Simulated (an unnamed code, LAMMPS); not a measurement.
## Free surface of ionic liquid triethylsulfonium formate with water at 440 K (81 atoms): a reference run and its variants

The cell holds 81 atoms: 21 C, 3 S, 50 H and 7 O. Its edges and angles: a = 8.824 Å, b = 8.824 Å, c = 21.677 Å, α = 90.0°, β = 90.0°, γ = 90.0°. 3 triethylsulfonium, 3 formate, 1 H2O placed at random, at 0.933 g/cm³, as a film with 10 Å of vacuum; overlaps pushed apart, then 10 ps at 490 K with MMFF94 bonds, angles, torsions, charges and radii (Halgren, J. Comput. Chem. 17, 490 (1996)) in harmonic and 12-6 forms; SPC/E water (Berendsen, Grigera and Straatsma, J. Phys. Chem. 91, 6269 (1987)); charges of ions scaled by 0.8. Snapshot after 30 ps at 440 K and fixed volume. Vacuum lies along c.

Geometry: as in the input.

Reference run: Kohn-Sham DFT, PBE+D3(BJ), PAW (set soft_2), plane waves (unnamed code), cutoff 420 eV, Γ point, fermi-dirac smearing of 0.025 eV.

* r.m.s. force component: 1.034 eV/Å
* gap (highest filled to lowest empty level): 1.414 eV
* SCF cycles: 11
* time: 2.3 min on 8 threads of Arm Neoverse V2, shared host

Q: Estimate how much each variant changes the results, and its time and memory.
- k-mesh 2×2×1
- functional HSE06+D3(BJ)
- cutoff 300 eV
- JTH PAW set (1380 eV)

Each row is set against the plane-wave reference (Kohn-Sham DFT, PBE+D3(BJ), PAW (set soft_2), plane waves; r.m.s. force component 1.03 eV/Å). Energies are set beside the reference only for runs with its functional, potentials and electron count. Times are for 8 threads of Arm Neoverse V2, shared host. The reference's time includes Bader charges and grids, which some other runs skip.

```tsv
run	Δ force, r.m.s. (meV/Å)	share of r.m.s. force (%)	Δ energy (meV/atom)	Δ gap (eV)	cycles	time	host memory (GiB)
reference	-	-	-	-	11	2.3 min	1.5
k-mesh 2×2×1	23.9	2.31	-1.99	-0.0488	11	19 s	5.5
functional HSE06+D3(BJ)	233	22.5	-	1.68	22	50 s	2.7
cutoff 300 eV	74.3	7.19	94.4	0.0049	10	3.6 s	0.93
JTH PAW set (1380 eV)	13.4	1.30	-	0.0021	12	47 s	12
```

Among the changes of functional, dispersion, potentials or spin set against this reference, functional HSE06+D3(BJ) moves the forces most, by 233 meV/Å r.m.s. (23 %). Among numerical settings the force difference runs from 24 meV/Å (k-mesh 2×2×1) to 74 meV/Å (cutoff 300 eV). The tighter setting k-mesh 2×2×1 moves forces by 2.3 %, so the reference isn't converged in that respect. The gap changes by +1.68 eV with HSE06 (besides, the parameters of the dispersion term change with the functional). 

[Logs are printed without paths, hosts, clocks, repeated set-up lines and the standing remarks that a program may print on its own settings, such as how far it seeks lower states.]

[Hosts, paths, dates, database ids (printed as entryN), source tags and the programs' standing remarks are cut or masked in the printed files.]

[The MMFF94 radii named for the starting cell were scaled by 0.96; in molecules described by MMFF94, hydrogen bound to N, O or S took a small fixed 12-6 site in their place.]
